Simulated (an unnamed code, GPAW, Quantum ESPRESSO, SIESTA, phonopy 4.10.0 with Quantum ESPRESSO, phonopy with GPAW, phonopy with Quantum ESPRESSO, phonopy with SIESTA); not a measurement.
# TiS2 (P-3m1): frozen phonons in the unit cell

Is this structure of TiS2 (P-3m1) stable at the zone centre, and do the programs agree?

Program: Quantum ESPRESSO 7.5. Level of theory: DFT LDA, plane waves, GBRV ultrasoft pseudopotentials (first level). Results are calculated unless marked as measured.

The database entry behind the starting cell is an old determination (1949), so it need not match the best structure at ambient conditions.

### 1. Set-up

Symmetry: P-3m1, No. 164, trigonal system. Conventional cell: a = 3.412 Å, b = 3.412 Å, c = 5.695 Å, α = 90.00°, β = 90.00°, γ = 120.00°. Nearest to Ti lie 6 S at 2.43 Å. S has 3 Ti at 2.43 Å nearest. Farther neighbours and most contacts between anions are not listed.

Structure file:

```cif
data_structure
_symmetry_space_group_name_H-M 'P 1'
_symmetry_Int_Tables_number 1
_cell_length_a 3.4120
_cell_length_b 3.4120
_cell_length_c 5.6950
_cell_angle_alpha 90.000
_cell_angle_beta 90.000
_cell_angle_gamma 120.000
_cell_volume 57.42
loop_
_atom_site_label
_atom_site_type_symbol
_atom_site_fract_x
_atom_site_fract_y
_atom_site_fract_z
_atom_site_occupancy
Ti1 Ti 0.00000 0.00000 0.00000 1
S2 S 0.33333 0.66667 0.25000 1
S3 S 0.66667 0.33333 0.75000 1
```

### 2. A first look

A cheap run with smearing and empty bands tells whether the crystal has a gap, which sets the smearing width and the k meshes later on.

This step: DFT LDA, scalar-relativistic, plane waves, PAW; PAW set soft_1 (unnamed code).

Input file input.yaml:

```yaml
crystal:
  lattice:
    - [3.412, 0.0, 0.0]
    - [-1.706, 2.9548786777, 0.0]
    - [0.0, 0.0, 5.695]
  atoms:
    - { symbol: Ti, position: [0.0, 0.0, 0.0] }
    - { symbol: S, position: [0.3333333333, 0.6666666667, 0.25] }
    - { symbol: S, position: [0.6666666667, 0.3333333333, 0.75] }
kpoints:
  mp_grid: { grid: [6, 6, 4] }
hamiltonian:
  xc: lda
  pseudopotentials: { kind: paw, paw: { folder: soft_1 }, xc_functional: pbe }
scf:
  occupations: { method: gaussian, width: 0.1 }
output:
  forces: true
  stress: true
  eigenvalues: true
```

Started as:

```sh
> dft run input.yaml --threads 4 --pin off --max-ram 9216MiB --backend cpu --events-out ev --progress --plain --runs-dir out
```

Numbers of over 12 decimals in the logs are rounded to 6 here.

Log:

```text
Engine: dft, x86_64-unknown-linux-gnu
Pseudopotentials: kind: paw
Pseudopotential: Ti, paw, valence charge 12, recommended cutoff 420 eV (normal), soft_1/Ti.paw
Pseudopotential: S, paw, valence charge 6, recommended cutoff 420 eV (normal), soft_1/S.paw
Functional definition: SPW92
  exchange = slater_x
  correlation = pw_c
Crystal: 3 atoms, lattice volume = 57.417 Å³
Basis set: ecut = 420 eV, 1123 PW (Γ)
Bands: 16, of which v1, the nominal top of the filled ones, is band 12 counted from 1 (11 counted from 0)
Symmetry: 12 space group operations
Space group: P-3m1 (ITA 164), of the structure as read, at distance tolerance 3.9e-5 Å
k-points: 24 of 144
Non-local potential: Ti, projectors of the file, l = 0: 3, l = 1: 2, l = 2: 3, l = 3: 1
Non-local potential: S, projectors of the file, l = 0: 2, l = 1: 2, l = 2: 1
PAW form: soft (Blöchl's): semilocal exchange-correlation on the pseudo side does not see the compensation charge
[...]
E_ewald      = -1389.101467
  E_core_change = 0.632346  (= ΣΔE_core)
  E_smearing   = -0.005945  (= −TS)
  E_closure    = 0.000000  (closes the sum)
  Σ components = -4193.388708   (vs F -4193.388708, Δ=0.00e0)
--- Forces (eV/Å), atoms counted from 1 ---
  atom   1  Ti    -0.00000000    -0.00000000     0.00000000
  atom   2  S     -0.00000000     0.00000000    -0.41511243
  atom   3  S      0.00000000    -0.00000000     0.41511243
  max |Σ_I F_I| component: 1.85e-17 eV/Å
--- Stress (GPa, compression-positive) ---
       -6.771737       0.000000       0.000000
        0.000000      -6.771737      -0.000000
        0.000000      -0.000000      -5.135379
  P = ⅓ Tr σ = -6.2263 GPa (-62.263 kbar)
--- Band table (eV; the first three rows and the last of 24) ---
  k-point 0: bands = [... 8 lower, 4.7749, 7.5408, 7.6348, 7.6348, 7.9697, 7.9697, 8.3640, 10.9841]
  k-point 1: bands = [... 8 lower, 4.7971, 6.3382, 7.5423, 7.5423, 7.9610, 7.9610, 8.8161, 11.1378]
  k-point 2: bands = [... 8 lower, 4.8202, 5.0419, 7.4549, 7.4549, 7.9506, 7.9506, 8.9799, 11.2929]
  k-point 23: bands = [... 8 lower, 3.7049, 4.4872, 5.3613, 5.3613, 8.6398, 8.9391, 8.9391, 11.1835]
[key lines of the parts left out:]
SCF converged after 8 iterations
Free energy (F): -4193.388708 eV
Fermi energy:    7.536214 eV
```

It took 1.9 s on 4 threads of Intel Xeon at 2.50GHz (Skylake/Cascade Lake), shared host; peak memory 0.34 GiB; 3.5 s of CPU time.

Numbers from this step:

```
pressure          : -6.226 GPa
volume per atom   : 19.14 Å³
gap on the k-mesh : 0 eV
```

No gap opens on this mesh, so smearing is kept; the start stands at -6.2 GPa.

### 3. Relaxing the cell, Quantum ESPRESSO LDA

A level has its own equilibrium cell, which is sought here; levels that aren't relaxed below take the first one's cell. Plane waves with GBRV ultrasoft potentials: the basis doesn't move with the atoms and converges with the cutoff.

This step: DFT LDA, plane waves, GBRV ultrasoft pseudopotentials (Quantum ESPRESSO 7.5).

Input file relax.py:

```python
import os
import numpy as np
from ase.io import read, write
from ase.calculators.espresso import Espresso, EspressoProfile
from ase.constraints import FixSymmetry
from ase.optimize import BFGS
from ase.filters import FrechetCellFilter

def calculator(label):
    return Espresso(profile=EspressoProfile(command='mpirun -n 4 pw.x -nk 4', pseudo_dir=os.path.abspath('pseudo')), directory=label,
                    pseudopotentials={'Ti': 'Ti.upf', 'S': 'S.upf'}, kpts=(15, 15, 8),
                    input_data=dict(ecutwfc=54.0, ecutrho=324.0, occupations='smearing', smearing='fd', degauss=0.00735, conv_thr=1e-10,
                                    mixing_beta=0.7, electron_maxstep=200, tprnfor=True, tstress=True))

atoms = read('POSCAR')
atoms.set_constraint(FixSymmetry(atoms, symprec=1e-3))
atoms.calc = calculator('relax')
opt = BFGS(FrechetCellFilter(atoms), trajectory='relax.traj')
if not opt.run(fmax=0.002, steps=80):
    raise RuntimeError('relaxation not converged')
print('cell', atoms.cell.cellpar().round(4), 'volume per atom', round(atoms.get_volume() / len(atoms), 4))
```

Input file POSCAR:

```
Ti S 
 1.0000000000000000
     3.4119999999999999    0.0000000000000000    0.0000000000000000
    -1.7060000000000000    2.9548786777000000    0.0000000000000000
     0.0000000000000000    0.0000000000000000    5.6950000000000003
 Ti  S  
   1   2
Direct
  0.0000000000000000  0.0000000000000000  0.0000000000000000
  0.3333333333000000  0.6666666667000000  0.2500000000000000
  0.6666666667000000  0.3333333333000000  0.7500000000000000
```

Started as:

```sh
> python relax.py
```

Log:

```text
[banners, grids, parts of the stress and lines that vanish by symmetry left out]
[clock times left out]
Step          Energy          fmax
BFGS:    0    -2281.918802        0.799435
BFGS:    1    -2281.944341        0.643443
BFGS:    2    -2281.978212        0.311025
BFGS:    3    -2281.981260        0.282640
[...]
BFGS:    9    -2282.007820        0.025713
BFGS:   10    -2282.008042        0.001505
cell [  3.3141   3.3141   5.441   90.      90.     120.    ] volume per atom 17.251
```

Hardware: 4 MPI ranks.

Step by step:

```csv
step,energy less that of the first step (eV),largest force (eV/Å),volume (Å³)
1,0.0000,0.4272,57.42
2,-0.0255,0.2458,56.81
3,-0.0594,0.3148,54.90
4,-0.0625,0.2861,54.79
5,-0.0803,0.0181,53.00
6,-0.0807,0.0303,53.06
7,-0.0827,0.0651,53.10
8,-0.0856,0.0856,52.85
9,-0.0881,0.0669,52.23
10,-0.0890,0.0269,51.87
11,-0.0892,0.0001,51.75
```

```csv
"conventional cell, symmetrised",before,after,change
a (Å),3.412,3.314,-2.9 %
b (Å),3.412,3.314,-2.9 %
c (Å),5.695,5.441,-4.5 %
volume (Å³/atom),19.14,17.25,-9.9 %
```

The atoms that moved most (Å, as changes of fractional coordinates times the final cell):

```csv
atom,dx,dy,dz,length
S2,0.000,0.000,0.063,0.063
S3,0.000,0.000,-0.063,0.063
```

The relaxed structure:

```
Ti S
1.0
     3.31409    0.00000    0.00000
    -1.65705    2.87009    0.00000
     0.00000    0.00000    5.44097
Ti S
1 2
Direct
  0.00000 0.00000 0.00000
  0.33333 0.66667 0.26153
  0.66667 0.33333 0.73847
```

Numbers from this step:

- volume per atom: 17.25 Å³

The cutoff is raised for this step, since the stress converges more slowly than the forces and a low one would shrink the cell.

### 4. Forces on displaced atoms, Quantum ESPRESSO LDA (own cell)

At the zone centre all cells move alike, so single atoms of the unit cell are moved, by 0.02 Å along the few directions that symmetry leaves unlike.

Input file forces.py:

```python
import os
import numpy as np
from ase.io import read, write
from ase.calculators.espresso import Espresso, EspressoProfile
from glob import glob

def calculator(label):
    return Espresso(profile=EspressoProfile(command='mpirun -n 4 pw.x -nk 4', pseudo_dir=os.path.abspath('pseudo')), directory=label,
                    pseudopotentials={'Ti': 'Ti.upf', 'S': 'S.upf'}, kpts=(15, 15, 8),
                    input_data=dict(ecutwfc=40.0, ecutrho=240.0, occupations='smearing', smearing='fd', degauss=0.00735, conv_thr=1e-10,
                                    mixing_beta=0.7, electron_maxstep=200, tprnfor=True, tstress=False))

forces = []
for name in sorted(glob('POSCAR-*')):
    atoms = read(name, format='vasp')
    atoms.calc = calculator(name.replace('POSCAR', 'disp'))
    forces.append(atoms.get_forces())
    print(name, 'energy', round(atoms.get_potential_energy(), 6), 'eV  largest force', round(float(abs(forces[-1]).max()), 5), 'eV/A', flush=True)
np.save('forces.npy', np.array(forces))
```

Input file POSCAR:

```
Ti S 
 1.0000000000000000
     3.3140935222182364    0.0000000000000000    0.0000000000000000
    -1.6570467861091183    2.8700891663246839    0.0000000000000000
     0.0000000000000000    0.0000000000000000    5.4409676999999999
 Ti  S  
   1   2
Direct
  0.0000000000000000  0.0000000000000000  0.0000000000000000
  0.3333333333333333  0.6666666666666666  0.2615307000000000
  0.6666666666666666  0.3333333333333333  0.7384693000000000
```

Input file displace.py:

```python
import phonopy
from phonopy.interface.calculator import read_crystal_structure, write_supercells_with_displacements

cell, info = read_crystal_structure('POSCAR', interface_mode='vasp')
ph = phonopy.Phonopy(cell, supercell_matrix=[1, 1, 1], primitive_matrix='P')
ph.generate_displacements(distance=0.02)
write_supercells_with_displacements('vasp', ph.supercell, ph.supercells_with_displacements)
ph.save('phonopy_disp.yaml')
print(len(ph.supercells_with_displacements), 'displaced supercells of', len(ph.supercell), 'atoms')
```

Started as:

```sh
> python displace.py
> python forces.py
```

Log:

```text
POSCAR-001 energy -2282.00421 eV  largest force 0.26077 eV/A
POSCAR-002 energy -2282.004893 eV  largest force 0.18122 eV/A
POSCAR-003 energy -2282.004823 eV  largest force 0.18601 eV/A
```

The largest force components lie between 0.18 and 0.26 eV/Å. The forces are taken at 40 Ry, well under the cutoff of the relaxation, so they carry a larger basis error.

### 5. From forces to phonons, Quantum ESPRESSO LDA (own cell)

Forces over shifts give the constants, symmetry fills in the rest, and the drift of the forces is removed so that the acoustic modes vanish at Γ.

Input file phonons.py:

```python
import numpy as np
import phonopy

ph = phonopy.load('phonopy_disp.yaml', produce_fc=False, is_nac=False)
f = np.load('forces.npy')
ph.forces = f - f.mean(axis=1, keepdims=True)
ph.produce_force_constants()
ph.symmetrize_force_constants()
ph.run_qpoints([[0, 0, 0]])
print('THz', np.round(ph.qpoints.frequencies[0], 3))
ph.set_irreps([0, 0, 0], degeneracy_tolerance=0.05)
ph.show_irreps()
```

Started as:

```sh
> python phonons.py
```

Log:

```text
THz [-0.    -0.     0.     5.918  5.918  7.428  7.428 10.282 11.666]

-------------------------------
  Irreducible representations
-------------------------------
q-point: [0. 0. 0.]
Point group: -3m
Point group at q-point: -3m

Original rotation matrices:

     1         2         3         4         5         6
 --------  --------  --------  --------  --------  --------
  1  0  0  -1  0  0   0 -1  0   0  1  0  -1  1  0   1 -1  0
  0  1  0   0 -1  0   1 -1  0  -1  1  0  -1  0  0   1  0  0
  0  0  1   0  0 -1   0  0  1   0  0 -1   0  0  1   0  0 -1

     7         8         9        10        11        12
 --------  --------  --------  --------  --------  --------
  0  1  0   0 -1  0   1 -1  0  -1  1  0  -1  0  0   1  0  0
  1  0  0  -1  0  0   0 -1  0   0  1  0  -1  1  0   1 -1  0
  0  0 -1   0  0  1   0  0 -1   0  0  1   0  0 -1   0  0  1

Transformation matrix:

 1.000 -0.000  0.000
 0.000  1.000  0.000
 0.000  0.000  1.000

Rotation matrices after transformation matrix:

     E         i        C3        S6        C3        S6
 --------  --------  --------  --------  --------  --------
  1  0  0  -1  0  0   0 -1  0   0  1  0  -1  1  0   1 -1  0
  0  1  0   0 -1  0   1 -1  0  -1  1  0  -1  0  0   1  0  0
  0  0  1   0  0 -1   0  0  1   0  0 -1   0  0  1   0  0 -1

    C2'       sgd       C2'       sgd       C2'       sgd
 --------  --------  --------  --------  --------  --------
  0  1  0   0 -1  0   1 -1  0  -1  1  0  -1  0  0   1  0  0
  1  0  0  -1  0  0   0 -1  0   0  1  0  -1  1  0   1 -1  0
  0  0 -1   0  0  1   0  0 -1   0  0  1   0  0 -1   0  0  1

Character table:

  1 (  -0.000): Not found. Try adjusting tolerance value in IRREPS.
    ( 3,   0.0) ( 3, 180.0) ( 0,   0.0) ( 0,   0.0) ( 0,   0.0) ( 0,   0.0)
    ( 1, 180.0) ( 1,   0.0) ( 1, 180.0) ( 1,   0.0) ( 1, 180.0) ( 1,   0.0)

  4 (   5.918): Eu
    ( 2,   0.0) ( 2, 180.0) ( 1, 180.0) ( 1,   0.0) ( 1, 180.0) ( 1,   0.0)
    ( 0,   0.0) ( 0,   0.0) ( 0,   0.0) ( 0,   0.0) ( 0,   0.0) ( 0,   0.0)

  6 (   7.428): Eg
    ( 2,   0.0) ( 2,   0.0) ( 1, 180.0) ( 1, 180.0) ( 1, 180.0) ( 1, 180.0)
    ( 0,   0.0) ( 0,   0.0) ( 0,   0.0) ( 0,   0.0) ( 0,   0.0) ( 0,   0.0)

  8 (  10.282): A1g
    ( 1,   0.0) ( 1,   0.0) ( 1,   0.0) ( 1,   0.0) ( 1,   0.0) ( 1,   0.0)
    ( 1,   0.0) ( 1,   0.0) ( 1,   0.0) ( 1,   0.0) ( 1,   0.0) ( 1,   0.0)

  9 (  11.666): A2u
    ( 1,   0.0) ( 1, 180.0) ( 1,   0.0) ( 1, 180.0) ( 1,   0.0) ( 1, 180.0)
    ( 1, 180.0) ( 1,   0.0) ( 1, 180.0) ( 1,   0.0) ( 1, 180.0) ( 1,   0.0)
```

Numbers from this step:

| Item | Value |
| --- | --- |
| highest optical zone-centre mode (no LO-TO term) | 389.1 cm⁻¹ |
| lowest optical zone-centre mode | 197.4 cm⁻¹ |

No LO-TO term; unit eigenvectors of the mass-weighted matrix. Modes at Γ, with each element's share of the kinetic energy:

```csv
mode,frequency (cm⁻¹),Ti %,S %
1,0.0,43,57
2,0.0,43,57
3,0.0,43,57
4,197.4,57,43
5,197.4,57,43
6,247.8,0,100
7,247.8,0,100
8,343.0,0,100
9,389.1,57,43
```

Displacements in mode 4 (197.4 cm⁻¹), the largest set to 1:
```
Ti1  0.00  1.00  0.00
S2   0.00 -0.75  0.00
S3   0.00 -0.75  0.00
```

Displacements in mode 9 (389.1 cm⁻¹), the largest set to 1:
```
Ti1  0.00  0.00  1.00
S2   0.00  0.00 -0.75
S3   0.00  0.00 -0.75
```

The lowest optical mode at Γ lies at 197 cm⁻¹.

### 6. The level's own cell, GPAW LDA

A level has its own equilibrium cell, which is sought here; levels that aren't relaxed below take the first one's cell. Plane waves don't move with the atoms and converge with the cutoff; the PAW setups add fixed atomic parts.

This step: DFT LDA, scalar-relativistic, plane waves, GPAW PAW setups (GPAW 26.7.0).

Input file relax.py:

```python
import os
import numpy as np
from ase.io import read, write
from gpaw import GPAW, PW, FermiDirac
from ase.constraints import FixSymmetry
from ase.optimize import BFGS
from ase.filters import FrechetCellFilter

def calculator(label):
    return GPAW(mode=PW(650), xc='LDA', kpts={'size': (15, 15, 8), 'gamma': True}, occupations=FermiDirac(0.1),
                convergence={'forces': 1e-4, 'density': 1e-7}, maxiter=200, txt=label + '.txt')

atoms = read('POSCAR')
atoms.set_constraint(FixSymmetry(atoms, symprec=1e-3))
atoms.calc = calculator('relax')
opt = BFGS(FrechetCellFilter(atoms), trajectory='relax.traj')
if not opt.run(fmax=0.002, steps=80):
    raise RuntimeError('relaxation not converged')
print('cell', atoms.cell.cellpar().round(4), 'volume per atom', round(atoms.get_volume() / len(atoms), 4))
```

POSCAR is that of step 4.

Started as:

```sh
> mpirun -n 4 gpaw python relax.py
```

Log:

```text
[clock times left out]
Step          Energy          fmax
BFGS:    0      -20.950875        0.038257
BFGS:    1      -20.950927        0.029402
BFGS:    2      -20.951006        0.022470
BFGS:    3      -20.950997        0.023911
BFGS:    4      -20.950828        0.023744
BFGS:    5      -20.950705        0.015303
[...]
BFGS:    9      -20.950656        0.004981
BFGS:   10      -20.950663        0.002764
BFGS:   11      -20.950663        0.000654
cell [  3.3137   3.3137   5.4232  90.      90.     120.    ] volume per atom 17.1903
cell [  3.3137   3.3137   5.4232  90.      90.     120.    ] volume per atom 17.1903
cell [  3.3137   3.3137   5.4232  90.      90.     120.    ] volume per atom 17.1903
cell [  3.3137   3.3137   5.4232  90.      90.     120.    ] volume per atom 17.1903
```

Hardware: 4 MPI ranks.

Relaxation path:

```csv
step,energy less that of the first step (eV),largest force (eV/Å),volume (Å³)
1,0.0000,0.0383,51.75
2,-0.0001,0.0294,51.76
3,-0.0001,0.0038,51.77
4,-0.0001,0.0008,51.76
5,0.0000,0.0120,51.66
6,0.0002,0.0097,51.59
7,0.0002,0.0031,51.56
8,0.0002,0.0000,51.56
9,0.0002,0.0034,51.56
10,0.0002,0.0047,51.57
11,0.0002,0.0028,51.57
12,0.0002,0.0007,51.57
```

```csv
"conventional cell, symmetrised",before,after,change
a (Å),3.314,3.314,-0.0 %
b (Å),3.314,3.314,-0.0 %
c (Å),5.441,5.423,-0.3 %
volume (Å³/atom),17.25,17.19,-0.4 %
```

The relaxed structure:

```
CELL_PARAMETERS angstrom
3.31367 0.00000 0.00000
-1.65683 2.86972 0.00000
0.00000 0.00000 5.42320
ATOMIC_POSITIONS crystal
Ti 0.00000 0.00000 0.00000
S 0.33333 0.66667 0.26278
S 0.66667 0.33333 0.73722
```

Worked out from the results:

- volume per atom: 17.19 Å³

Its volume is 0.4 % below that of the first level. The cutoff is raised for this step, since the stress converges more slowly than the forces and a low one would shrink the cell.

### 7. Displaced cells, GPAW LDA (own cell)

Input file forces.py:

```python
import os
import numpy as np
from ase.io import read, write
from gpaw import GPAW, PW, FermiDirac
from glob import glob
from ase.parallel import parprint, world

def calculator(label):
    return GPAW(mode=PW(600), xc='LDA', kpts={'size': (15, 15, 8), 'gamma': True}, occupations=FermiDirac(0.1),
                convergence={'forces': 1e-4, 'density': 1e-7}, maxiter=200, txt=label + '.txt')

forces = []
for name in sorted(glob('POSCAR-*')):
    atoms = read(name, format='vasp')
    atoms.calc = calculator(name.replace('POSCAR', 'disp'))
    forces.append(atoms.get_forces())
    parprint(name, 'energy', round(atoms.get_potential_energy(), 6), 'eV  largest force', round(float(abs(forces[-1]).max()), 5), 'eV/A', flush=True)
if world.rank == 0:
    np.save('forces.npy', np.array(forces))
```

Input file POSCAR:

```
Ti S 
 1.0000000000000000
     3.3136681763790685    0.0000000000000000    0.0000000000000000
    -1.6568340881895347    2.8697208204563269    0.0000000000000000
     0.0000000000000000    0.0000000000000000    5.4231968000000004
 Ti  S  
   1   2
Direct
  0.0000000000000000  0.0000000000000000  0.0000000000000000
  0.3333333333333333  0.6666666666666666  0.2627781000000000
  0.6666666666666665  0.3333333333333333  0.7372219000000000
```

displace.py is that of step 4.

Started as:

```sh
> python displace.py
> mpirun -n 4 gpaw python forces.py
```

Log:

```text
POSCAR-001 energy -20.922278 eV  largest force 0.26237 eV/A
POSCAR-002 energy -20.922728 eV  largest force 0.18272 eV/A
POSCAR-003 energy -20.923039 eV  largest force 0.18701 eV/A
```

Worked out from the results:

| Quantity | Value |
| --- | --- |
| net force left over, by displaced cell | 0, 1.00e-5, 0 eV/Å |

The largest force components lie between 0.18 and 0.26 eV/Å.

[end of part 1 of 2]

[Host names and launcher messages were left out of these logs when they were recorded.]

[Logs are printed without paths, hosts, clocks, repeated set-up lines and the standing remarks that a program may print on its own settings, such as how far it seeks lower states.]

[Hosts, paths, dates, database ids (printed as entryN), source tags and the programs' standing remarks are cut or masked in the printed files.]
